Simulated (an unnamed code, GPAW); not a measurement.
## Optical response of a layer of TlSe (model structure)

Wanted: the polarisability per area and the absorbance of a TlSe (model structure) sheet. The structure is a model built here, which may or may not match a known phase. The cell is first relaxed with the unnamed code.

Calculated with GPAW 26.7.0; DFT, RPBE, plane-wave PAW (GPAW data sets), scalar-relativistic, RPA, optical limit.

## Step 1: The starting structure

The cell holds 4 atoms: 2 Tl and 2 Se. Its edges and angles: a = 4.089 Å, b = 4.089 Å, c = 34.524 Å, α = 90.0°, β = 90.0°, γ = 120.0°. All In replaced by Tl in a single layer of InSe. Vacuum lies along c. The height across the vacuum is the one that the program set for its solve, not the one typed.

## Step 2: Relaxation

Spectra hang on bond lengths, so the cell is first brought to its minimum.

This step: DFT, RPBE, plane-wave PAW, default files, scalar-relativistic, relaxation (unnamed code).

Input file input.yaml:

```yaml
crystal:
  lattice:
    - [4.0890384365, 0.0, 0.0]
    - [-2.0445192182, 3.541211163, 0.0]
    - [0.0, 0.0, 21.30730456]
  atoms:
    - { symbol: Tl, position: [0.0, 0.0, 0.56624279] }
    - { symbol: Tl, position: [0.0, 0.0, 0.43375721] }
    - { symbol: Se, position: [0.3333333333, 0.6666666667, 0.62582535] }
    - { symbol: Se, position: [0.3333333333, 0.6666666667, 0.37417465] }
  periodic: [true, true, false]
kpoints:
  mp_grid: { grid: [6, 6, 1] }
scf:
  occupations: { method: fermi_dirac, width: 0.05 }
hamiltonian:
  xc: rpbe
output:
  forces: true
  stress: true
relax:
  f_tol: 0.02
  max_steps: 50
  cell: {}
```

On the command line:

```
dft run input.yaml --threads 1 --pin off --max-ram 4096MiB --backend cpu --events-out ev --progress --plain --runs-dir out
```

Numbers of over 12 decimals in the logs are rounded to 6 here.

The log of the run:

```text
Warning: crystal.periodic: the lattice vector that does not repeat stood 0.000° off the slab's normal, 21.307 Å along it as the deck builds it. The run solves the slab on a vector along the normal, 34.524 Å long, with every atom where it was (on the deck's vector they left 15.95 Å outside them, and the widest stretch free of ions among them is 2.82 Å). A fractional position that the run reports is one of the run's ce [...]
crystal.periodic: the lattice vector that does not repeat stood 0.000° off the slab's normal, 21.307 Å along it as the deck builds it. The run solves the slab on a vector along the normal, 34.524 Å long, with every atom where it was (on the deck's vector they left 15.95 Å outside them, and the widest stretch free of ions among them is 2.82 Å). A fractional position that the run reports is one of the run's cell, which [...]
Engine: dft, aarch64-unknown-linux-gnu
Pseudopotentials: kind: paw
Pseudopotential: Tl, paw, valence charge 13, recommended cutoff 420 eV (normal), Tl.paw
Pseudopotential: Se, paw, valence charge 16, recommended cutoff 420 eV (normal), Se.paw
Functional definition: RPBE
  parameter kappa = 0.804
  parameter beta = 0.066725
  exchange = rpbe_x(kappa = kappa, mu = beta*pi^2/3)
  correlation = pbe_c(beta = beta)
Crystal: 4 atoms, lattice volume = 499.913 Å³
Basis set: ecut = 420 eV, 9703 PW (Γ), exchange–correlation on 60×60×480 points (8 copies of the dense FFT grid, shifted against one another)
Bands: 35, of which v1, the nominal top of the filled ones, is band 29 counted from 1 (28 counted from 0)
Symmetry: 12 space group operations
Space group: P-6m2 (ITA 187), of the structure as read, at distance tolerance 7.9e-5 Å
k-points: 7 of 36 (time reversal used)
Non-local potential: Tl, projectors of the file, l = 0: 2, l = 1: 2, l = 2: 2, l = 3: 1
Non-local potential: Se, projectors of the file, l = 0: 2, l = 1: 2, l = 2: 3, l = 3: 1
PAW form: soft (Blöchl's): semilocal exchange-correlation on the pseudo side does not see the compensation charge
PAW frozen core: Tl, regenerated for the run's functional, and the local potential with it (the file was generated under x = pbe(κ = 0.804, μ = 0.219515), c = pbe(β = 0.066725))
PAW frozen core: Se, regenerated for the run's functional, and the local potential with it (the file was generated under x = pbe(κ = 0.804, μ = 0.219515), c = pbe(β = 0.066725))
PAW one-centre angular grid: Tl, 590 points (default); XC on 64 Gauss nodes
PAW one-centre angular grid: Se, 590 points (default); XC on 64 Gauss nodes
Initial density: superposition of atomic densities (neutral atoms: chi_scale 0, normalization atom), corrected by the library's trained network
Initial wavefunctions: pseudopotential atomic-orbital guess
Functional: x = rpbe, c = pbe(β = 0.066725)
SCF iter   1: F=—  HF=-33869.080915 eV  |F-HF|=—  |Δ(HF+E_count)|=         —  Δρ=1.70e-3  dr2=1.95e-2  ethr=1.77e-3  ⟨swp⟩=11.1  Hψ=1402  notcnv=0
preconditioner: auto → Resta (q_TF=auto, 1.905 Å⁻¹)  ε∞=1.7  [insulator: Δε(μ)=0.831 eV  Ē_g=12.358 eV  σ=0.050 eV  W_gap=1.00  n_scr=62 (ndim 8)  ℏωp=10.2 eV  f_vac=0.741  D(μ)=0.00/eV (n_scr^D=0)  ε∞_Penn≈1.7  vacuum switching on, ρ_ref=1.1e-2 e/Å³]
SCF iter   2: F=—  HF=-33869.078543 eV  |F-HF|=—  |Δ(HF+E_count)|=   2.37e-3  Δρ=7.65e-4  dr2=6.71e-3  ethr=3.37e-5  ⟨swp⟩=3.0  Hψ=592  notcnv=0  defer=7
SCF iter   3: F=—  HF=-33869.078356 eV  |F-HF|=—  |Δ(HF+E_count)|=   1.87e-4  Δρ=4.11e-4  dr2=2.24e-3  ethr=1.16e-5  ⟨swp⟩=3.6  Hψ=442  notcnv=0  defer=7
SCF iter   4: F=—  HF=-33869.078409 eV  |F-HF|=—  |Δ(HF+E_count)|=   5.29e-5  Δρ=1.04e-4  dr2=5.75e-5  ethr=3.86e-6  ⟨swp⟩=2.3  Hψ=383  notcnv=0  defer=7
SCF iter   5: F=—  HF=-33869.078575 eV  |F-HF|=—  |Δ(HF+E_count)|=   1.66e-4  Δρ=3.82e-5  dr2=1.00e-5  ethr=9.92e-8  ⟨swp⟩=3.4  Hψ=512  notcnv=0  defer=7
SCF iter   6: F=—  HF=-33869.078599 eV  |F-HF|=—  |Δ(HF+E_count)|=   2.40e-5  Δρ=7.46e-6  dr2=7.70e-7  ethr=1.72e-8  ⟨swp⟩=2.7  Hψ=393  notcnv=0  defer=7
SCF iter   7: F=-33869.078600 eV  HF=-33869.078600 eV  |F-HF|=1.86e-7  |Δ(HF+E_count)|=   6.86e-7  Δρ=3.29e-6  dr2=7.85e-8  ethr=1.72e-10  ⟨swp⟩=4.9  Hψ=1330  notcnv=0
SCF 1 converged in 7 iterations: F = -33869.078600 eV  dr2 = 7.85e-8
  greatest PAW one-centre occupation: 1.000 electrons in one spin orbital (limit 2), on the Se atom at site 3 (counted from 0), in its partial waves of l = 2
relax step   1: F+E_penalty+E_count = -33869.07860002 eV  Δ(F+E_penalty+E_count) = +0.000e0 eV  max|allowed force component| = 7.914e-1 eV/Å  Δτ_max = 0.0000 Å  P = +5.018 N/m  Ω = 499.913 Å³  fix = [c, alpha, beta]  reactions: c +0.000 N/m  (7 SCF iters, dr2 threshold 1.00e-7 eV, accepted)
Crystal: 4 atoms, lattice volume = 517.936 Å³
Basis set: ecut = 420 eV, 10021 PW (Γ), exchange–correlation on 60×60×480 points (8 copies of the dense FFT grid, shifted against one another)
Initial density: handed on by an earlier stage of this run
Initial wavefunctions: those handed on with the density
iter 1 solved again at ethr=1.47e-4 eV; its pass at ethr=3.10e-3 eV (dr2=8.50e-2 eV) is discarded
SCF iter   1: F=—  HF=-33869.272511 eV  |F-HF|=—  |Δ(HF+E_count)|=         —  Δρ=3.04e-3  dr2=8.49e-2  ethr=1.47e-4  ⟨swp⟩=2.1  Hψ=1542  notcnv=0
preconditioner: auto → Resta (q_TF=auto, 1.894 Å⁻¹)  ε∞=1.7  [insulator: Δε(μ)=0.933 eV  Ē_g=11.915 eV  σ=0.050 eV  W_gap=1.00  n_scr=74 (ndim 8)  ℏωp=10.1 eV  f_vac=0.731  D(μ)=0.00/eV (n_scr^D=0)  ε∞_Penn≈1.7  vacuum switching on, ρ_ref=1.0e-2 e/Å³]
SCF iter   2: F=—  HF=-33869.264890 eV  |F-HF|=—  |Δ(HF+E_count)|=   7.62e-3  Δρ=1.71e-3  dr2=3.16e-2  ethr=1.46e-4  ⟨swp⟩=3.1  Hψ=460  notcnv=0
SCF iter   3: F=—  HF=-33869.261559 eV  |F-HF|=—  |Δ(HF+E_count)|=   3.33e-3  Δρ=9.89e-4  dr2=7.19e-3  ethr=5.45e-5  ⟨swp⟩=2.7  Hψ=442  notcnv=0
SCF iter   4: F=—  HF=-33869.261727 eV  |F-HF|=—  |Δ(HF+E_count)|=   1.68e-4  Δρ=4.40e-4  dr2=1.01e-3  ethr=1.24e-5  ⟨swp⟩=1.9  Hψ=381  notcnv=0  defer=1
SCF iter   5: F=—  HF=-33869.261938 eV  |F-HF|=—  |Δ(HF+E_count)|=   2.10e-4  Δρ=1.17e-4  dr2=5.70e-5  ethr=1.74e-6  ⟨swp⟩=2.4  Hψ=386  notcnv=0  defer=1
SCF iter   6: F=—  HF=-33869.262022 eV  |F-HF|=—  |Δ(HF+E_count)|=   8.46e-5  Δρ=1.88e-5  dr2=3.10e-6  ethr=9.83e-8  ⟨swp⟩=3.4  Hψ=534  notcnv=0  defer=1
SCF iter   7: F=-33869.262022 eV  HF=-33869.262022 eV  |F-HF|=1.78e-9  |Δ(HF+E_count)|=   4.42e-8  Δρ=6.16e-6  dr2=2.91e-7  ethr=6.90e-10  ⟨swp⟩=4.9  Hψ=1248  notcnv=0
SCF 2 converged in 7 iterations: F = -33869.262022 eV  dr2 = 2.91e-7
relax step   2: F+E_penalty+E_count = -33869.26202230 eV  Δ(F+E_penalty+E_count) = -1.834e-1 eV  max|allowed force component| = 4.651e-1 eV/Å  Δτ_max = 0.1948 Å  P = +1.107 N/m  Ω = 517.936 Å³  energy of the carried Pulay correction = -9.091e-4 eV  fix = [c, alpha, beta]  reactions: c +0.000 N/m  (7 SCF iters, dr2 threshold 4.00e-7 eV, accepted)
Crystal: 4 atoms, lattice volume = 538.591 Å³
Basis set: ecut = 420 eV, 10501 PW (Γ), exchange–correlation on 60×60×480 points (8 copies of the dense FFT grid, shifted against one another)
iter 1 solved again at ethr=2.75e-5 eV; its pass at ethr=3.10e-3 eV (dr2=1.60e-2 eV) is discarded
SCF iter   1: F=—  HF=-33869.338722 eV  |F-HF|=—  |Δ(HF+E_count)|=         —  Δρ=1.39e-3  dr2=1.63e-2  ethr=2.75e-5  ⟨swp⟩=2.3  Hψ=1595  notcnv=0
preconditioner: auto → Resta (q_TF=auto, 1.882 Å⁻¹)  ε∞=1.7  [insulator: Δε(μ)=0.615 eV  Ē_g=11.905 eV  σ=0.050 eV  W_gap=0.99  n_scr=74 (ndim 8)  ℏωp=9.9 eV  f_vac=0.737  D(μ)=0.01/eV (n_scr^D=0)  ε∞_Penn≈1.7  vacuum switching on, ρ_ref=1.0e-2 e/Å³]
SCF iter   2: F=—  HF=-33869.335550 eV  |F-HF|=—  |Δ(HF+E_count)|=   3.17e-3  Δρ=7.45e-4  dr2=5.39e-3  ethr=2.75e-5  ⟨swp⟩=2.1  Hψ=326  notcnv=0
SCF iter   3: F=—  HF=-33869.334845 eV  |F-HF|=—  |Δ(HF+E_count)|=   7.05e-4  Δρ=3.55e-4  dr2=1.52e-3  ethr=9.29e-6  ⟨swp⟩=3.6  Hψ=384  notcnv=0
SCF iter   4: F=—  HF=-33869.334666 eV  |F-HF|=—  |Δ(HF+E_count)|=   1.79e-4  Δρ=9.46e-5  dr2=3.31e-5  ethr=2.61e-6  ⟨swp⟩=2.3  Hψ=340  notcnv=0
SCF iter   5: F=—  HF=-33869.334754 eV  |F-HF|=—  |Δ(HF+E_count)|=   8.74e-5  Δρ=1.99e-5  dr2=3.14e-6  ethr=5.71e-8  ⟨swp⟩=3.0  Hψ=503  notcnv=0
SCF iter   6: F=-33869.334755 eV  HF=-33869.334755 eV  |F-HF|=2.76e-7  |Δ(HF+E_count)|=   1.48e-6  Δρ=5.49e-6  dr2=2.17e-7  ethr=6.90e-10  ⟨swp⟩=6.6  Hψ=1161  notcnv=0
SCF 3 converged in 6 iterations: F = -33869.334755 eV  dr2 = 2.17e-7
  greatest PAW one-centre occupation: 1.000 electrons in one spin orbital (limit 2), on the Se atom at site 2 (counted from 0), in its partial waves of l = 2
relax step   3: F+E_penalty+E_count = -33869.33475538 eV  Δ(F+E_penalty+E_count) = -7.273e-2 eV  max|allowed force component| = 4.883e-2 eV/Å  Δτ_max = 0.0611 Å  P = +0.845 N/m  Ω = 538.591 Å³  energy of the carried Pulay correction = -1.912e-3 eV  fix = [c, alpha, beta]  reactions: c +0.000 N/m  (6 SCF iters, dr2 threshold 4.00e-7 eV, accepted)
[...]
relax step   4: F+E_penalty+E_count = -33869.35493429 eV  Δ(F+E_penalty+E_count) = -2.018e-2 eV  max|allowed force component| = 1.812e-2 eV/Å  Δτ_max = 0.0627 Å  P = +0.194 N/m  Ω = 558.662 Å³  energy of the carried Pulay correction = -2.850e-3 eV  fix = [c, alpha, beta]  reactions: c +0.000 N/m  (6 SCF iters, dr2 threshold 4.00e-7 eV, accepted)
[...]
relax step   5: F+E_penalty+E_count = -33869.35580696 eV  Δ(F+E_penalty+E_count) = -8.727e-4 eV  max|allowed force component| = 4.560e-3 eV/Å  Δτ_max = 0.0074 Å  P = +0.031 N/m  Ω = 563.856 Å³  energy of the carried Pulay correction = -3.086e-3 eV  fix = [c, alpha, beta]  reactions: c +0.000 N/m  (6 SCF iters, dr2 threshold 3.99e-8 eV, accepted)
Initial wavefunctions: pseudopotential atomic-orbital guess (no wavefunctions were taken with the density)
iter 1 solved again at ethr=8.56e-7 eV; its pass at ethr=3.10e-3 eV (dr2=4.96e-4 eV) is discarded
SCF iter   1: F=—  HF=-33869.319795 eV  |F-HF|=—  |Δ(HF+E_count)|=         —  Δρ=4.19e-4  dr2=1.08e-4  ethr=8.56e-7  ⟨swp⟩=5.0  Hψ=2100  notcnv=0
preconditioner: auto → LDOS  [insulator: Δε(μ)=0.326 eV  Ē_g=11.824 eV  σ=0.050 eV  W_gap=0.89  n_scr=74 (ndim 8)  ℏωp=9.6 eV  f_vac=0.740  D(μ)=0.19/eV (n_scr^D=2)  ε∞_Penn≈1.7  β→1.0]
SCF iter   2: F=—  HF=-33869.358220 eV  |F-HF|=—  |Δ(HF+E_count)|=   3.84e-2  Δρ=6.04e-5  dr2=3.44e-4  ethr=1.86e-7  ⟨swp⟩=3.3  Hψ=482  notcnv=0  recentre
SCF iter   3: F=—  HF=-33869.355604 eV  |F-HF|=—  |Δ(HF+E_count)|=   2.62e-3  Δρ=9.25e-5  dr2=1.44e-5  ethr=1.86e-7  ⟨swp⟩=3.9  Hψ=459  notcnv=0
SCF iter   4: F=—  HF=-33869.357650 eV  |F-HF|=—  |Δ(HF+E_count)|=   2.05e-3  Δρ=3.92e-5  dr2=8.10e-6  ethr=2.48e-8  ⟨swp⟩=2.9  Hψ=426  notcnv=0
SCF iter   5: F=—  HF=-33869.358091 eV  |F-HF|=—  |Δ(HF+E_count)|=   4.41e-4  Δρ=5.13e-6  dr2=2.32e-7  ethr=1.40e-8  ⟨swp⟩=3.0  Hψ=371  notcnv=0
SCF iter   6: F=—  HF=-33869.358209 eV  |F-HF|=—  |Δ(HF+E_count)|=   1.18e-4  Δρ=1.37e-6  dr2=5.93e-8  ethr=3.99e-10  ⟨swp⟩=3.6  Hψ=575  notcnv=0
SCF iter   7: F=—  HF=-33869.358209 eV  |F-HF|=—  |Δ(HF+E_count)|=   6.80e-7  Δρ=3.67e-7  dr2=1.71e-9  ethr=1.02e-10  ⟨swp⟩=2.3  Hψ=367  notcnv=0
SCF iter   8: F=—  HF=-33869.358209 eV  |F-HF|=—  |Δ(HF+E_count)|=   4.23e-8  Δρ=1.20e-7  dr2=1.59e-10  ethr=2.95e-12  ⟨swp⟩=3.1  Hψ=524  notcnv=0
SCF iter   9: F=—  HF=-33869.358209 eV  |F-HF|=—  |Δ(HF+E_count)|=   2.76e-9  Δρ=2.95e-8  dr2=1.72e-11  ethr=1.00e-12  ⟨swp⟩=2.0  Hψ=291  notcnv=0
SCF iter  10: F=-33869.358209 eV  HF=-33869.358209 eV  |F-HF|=2.91e-11  |Δ(HF+E_count)|=  1.31e-10  Δρ=1.73e-8  dr2=2.65e-12  ethr=1.00e-12  ⟨swp⟩=8.0  Hψ=1259  notcnv=0
SCF 6 converged in 10 iterations: F = -33869.358209 eV  dr2 = 2.65e-12
relax step   6: F+E_penalty+E_count = -33869.35820945 eV  Δ(F+E_penalty+E_count) = -2.402e-3 eV  max|allowed force component| = 5.000e-3 eV/Å  Δτ_max = 0.0000 Å  P = +0.021 N/m  Ω = 563.856 Å³  fix = [c, alpha, beta]  reactions: c +0.000 N/m  stress off target by 2.05e-2 N/m on what of the cell is left free  SCF on the basis re-selected at this cell (its energy is not comparable with the rows above)  (10 SCF iters)
basis re-selected at this cell: Δ(F+E_penalty+E_count) = -2.402e-3 eV, ΔP = -0.011 N/m vs the last step (what re-selecting the basis moved, of the pressure what is left beyond the Pulay correction that the steps carried, after the strain that the cell walked since its last selection, with what the two solves' SCF thresholds leave and, on support functions, any second-order correction that the steps lacked; it is no m [...]
SCF converged after 10 iterations
Free energy (F): -33869.358209 eV
Harris-Foulkes:  -33869.358209 eV  (|F-HF|=2.91e-11)
Internal energy: -33869.356129 eV  (E = F + TS)
E sigma→0 (E₀):  -33869.357169 eV
Entropy (-TS):   -0.002080 eV (-0.520 meV/atom)
Fermi energy:    -5.582771 eV
--- Per-component energies (eV) ---
  E_band       = -1569.087712
  E_kinetic    = 904.730093
  E_local      = -119110.444411  (includes V_loc(G=0)·N_el)
  E_nonlocal   = -559.962599
  E_hartree    = 58892.308752
  E_xc         = -666.234088
  E_vxc        = -473.627929  (∫ρ·V_xc dr)
  E_paw        = -24198.424670  (= ΣΔE_a)
  E_vpaw       = -114.399058  (= ΣTr[D̂ρ^β])
  E_aug_tail   = -0.001100  (compensation charges beyond the density's cutoff)
  E_ewald      = 50869.023057
  E_core_change = -0.351163  (= ΣΔE_core)
  E_smearing   = -0.002080  (= −TS)
  E_closure    = -0.000000  (closes the sum)
  Σ components = -33869.358209   (vs F -33869.358209, Δ=0.00e0)
--- Forces (eV/Å), atoms counted from 1 ---
  atom   1  Tl     0.00000000    -0.00000000     0.00500034
  atom   2  Tl     0.00000000    -0.00000000    -0.00500034
  atom   3  Se    -0.00000000     0.00000000     0.00128547
  atom   4  Se    -0.00000000     0.00000000    -0.00128547
  max |Σ_I F_I| component: 4.63e-17 eV/Å
--- 2D stress c σ (N/m, compression-positive) ---
        0.020507       0.000000       0.000000
        0.000000       0.020507       0.000000
        0.000000       0.000000       0.000000
  P = ½ c Tr σ = 0.0205 N/m
--- Relaxed structure (5 steps of the walk, 5 accepted, 1 SCFs on fresh bases) ---
  F+E_penalty+E_count = -33869.35820945 eV   max|allowed force component| = 5.000e-3 eV/Å   (the final SCF, on the basis selected at the relaxed cell)
  cell:  # Å, volume = 563.8558 Å³
    - [4.342684, -3.065810296705585e-11, 0]
    - [-2.171342, 3.760874, 0]
    - [0, 0, 34.523996]
  atoms:
    - { symbol: Tl, position: [1.8164763037779302e-17, -3.700743415525171e-17, 0.351640] }
    - { symbol: Tl, position: [1.8842671120700815e-17, -3.700743415524618e-17, 0.265534] }
    - { symbol: Se, position: [0.333333, 0.666667, 0.388086] }
    - { symbol: Se, position: [0.333333, 0.666667, 0.229088] }
```

The job ended after 46 s (1 thread of Arm Neoverse V2, shared host; peak memory 0.6 GiB).

With the open boundary the program solves in a cell lengthened to 34.5 Å along the normal; volumes below are of that cell.

Step by step:

| step | energy less that of the first step (eV) | largest force component (eV/Å) | volume (Å³) |
| --- | --- | --- | --- |
| 1 | 0.0000 | 0.7914 | 499.91 |
| 2 | -0.1834 | 0.4651 | 517.94 |
| 3 | -0.2562 | 0.0488 | 538.59 |
| 4 | -0.2763 | 0.0181 | 558.66 |
| 5 | -0.2772 | 0.0046 | 563.86 |
| 6* | -0.2796 | 0.0050 | 563.86 |

Relaxation steps marked * repeat the geometry before them on a plane-wave basis chosen anew for their cell, so energy and pressure can jump there.

The run keeps the 12 symmetry operations that it works with, so distortions that break them were not tested.

| cell as run | before | after | change |
| --- | --- | --- | --- |
| a (Å) | 4.089 | 4.343 | +6.2 % |
| b (Å) | 4.089 | 4.343 | +6.2 % |

The atoms that moved most (Å, along periodic axes as changes of fractional coordinates times the final cell, across vacuum about the mean position):

```csv
atom,dx,dy,dz,length
Tl2,0.000,0.000,-0.075,0.075
Tl1,0.000,0.000,0.075,0.075
Se3,0.000,0.000,0.064,0.064
Se4,0.000,0.000,-0.064,0.064
```

Final coordinates:

```cif
data_structure
_symmetry_space_group_name_H-M 'P 1'
_symmetry_Int_Tables_number 1
_cell_length_a 4.3427
_cell_length_b 4.3427
_cell_length_c 34.5240
_cell_angle_alpha 90.000
_cell_angle_beta 90.000
_cell_angle_gamma 120.000
_cell_volume 563.86
loop_
_atom_site_label
_atom_site_type_symbol
_atom_site_fract_x
_atom_site_fract_y
_atom_site_fract_z
_atom_site_occupancy
Tl1 Tl 0.00000 0.00000 0.35164 1
Tl2 Tl 0.00000 0.00000 0.26553 1
Se3 Se 0.33333 0.66667 0.38809 1
Se4 Se 0.33333 0.66667 0.22909 1
```

The relaxation ends with a largest force component of 0.005 eV/Å.

(Part 1 of 2 ends here.)

[Machine, clock and banner lines and Python warnings are left out of the logs.]

[Logs are printed without paths, hosts, clocks, repeated set-up lines and the standing remarks that a program may print on its own settings, such as how far it seeks lower states.]

[Hosts, paths, dates, database ids (printed as entryN), source tags and the programs' standing remarks are cut or masked in the printed files.]
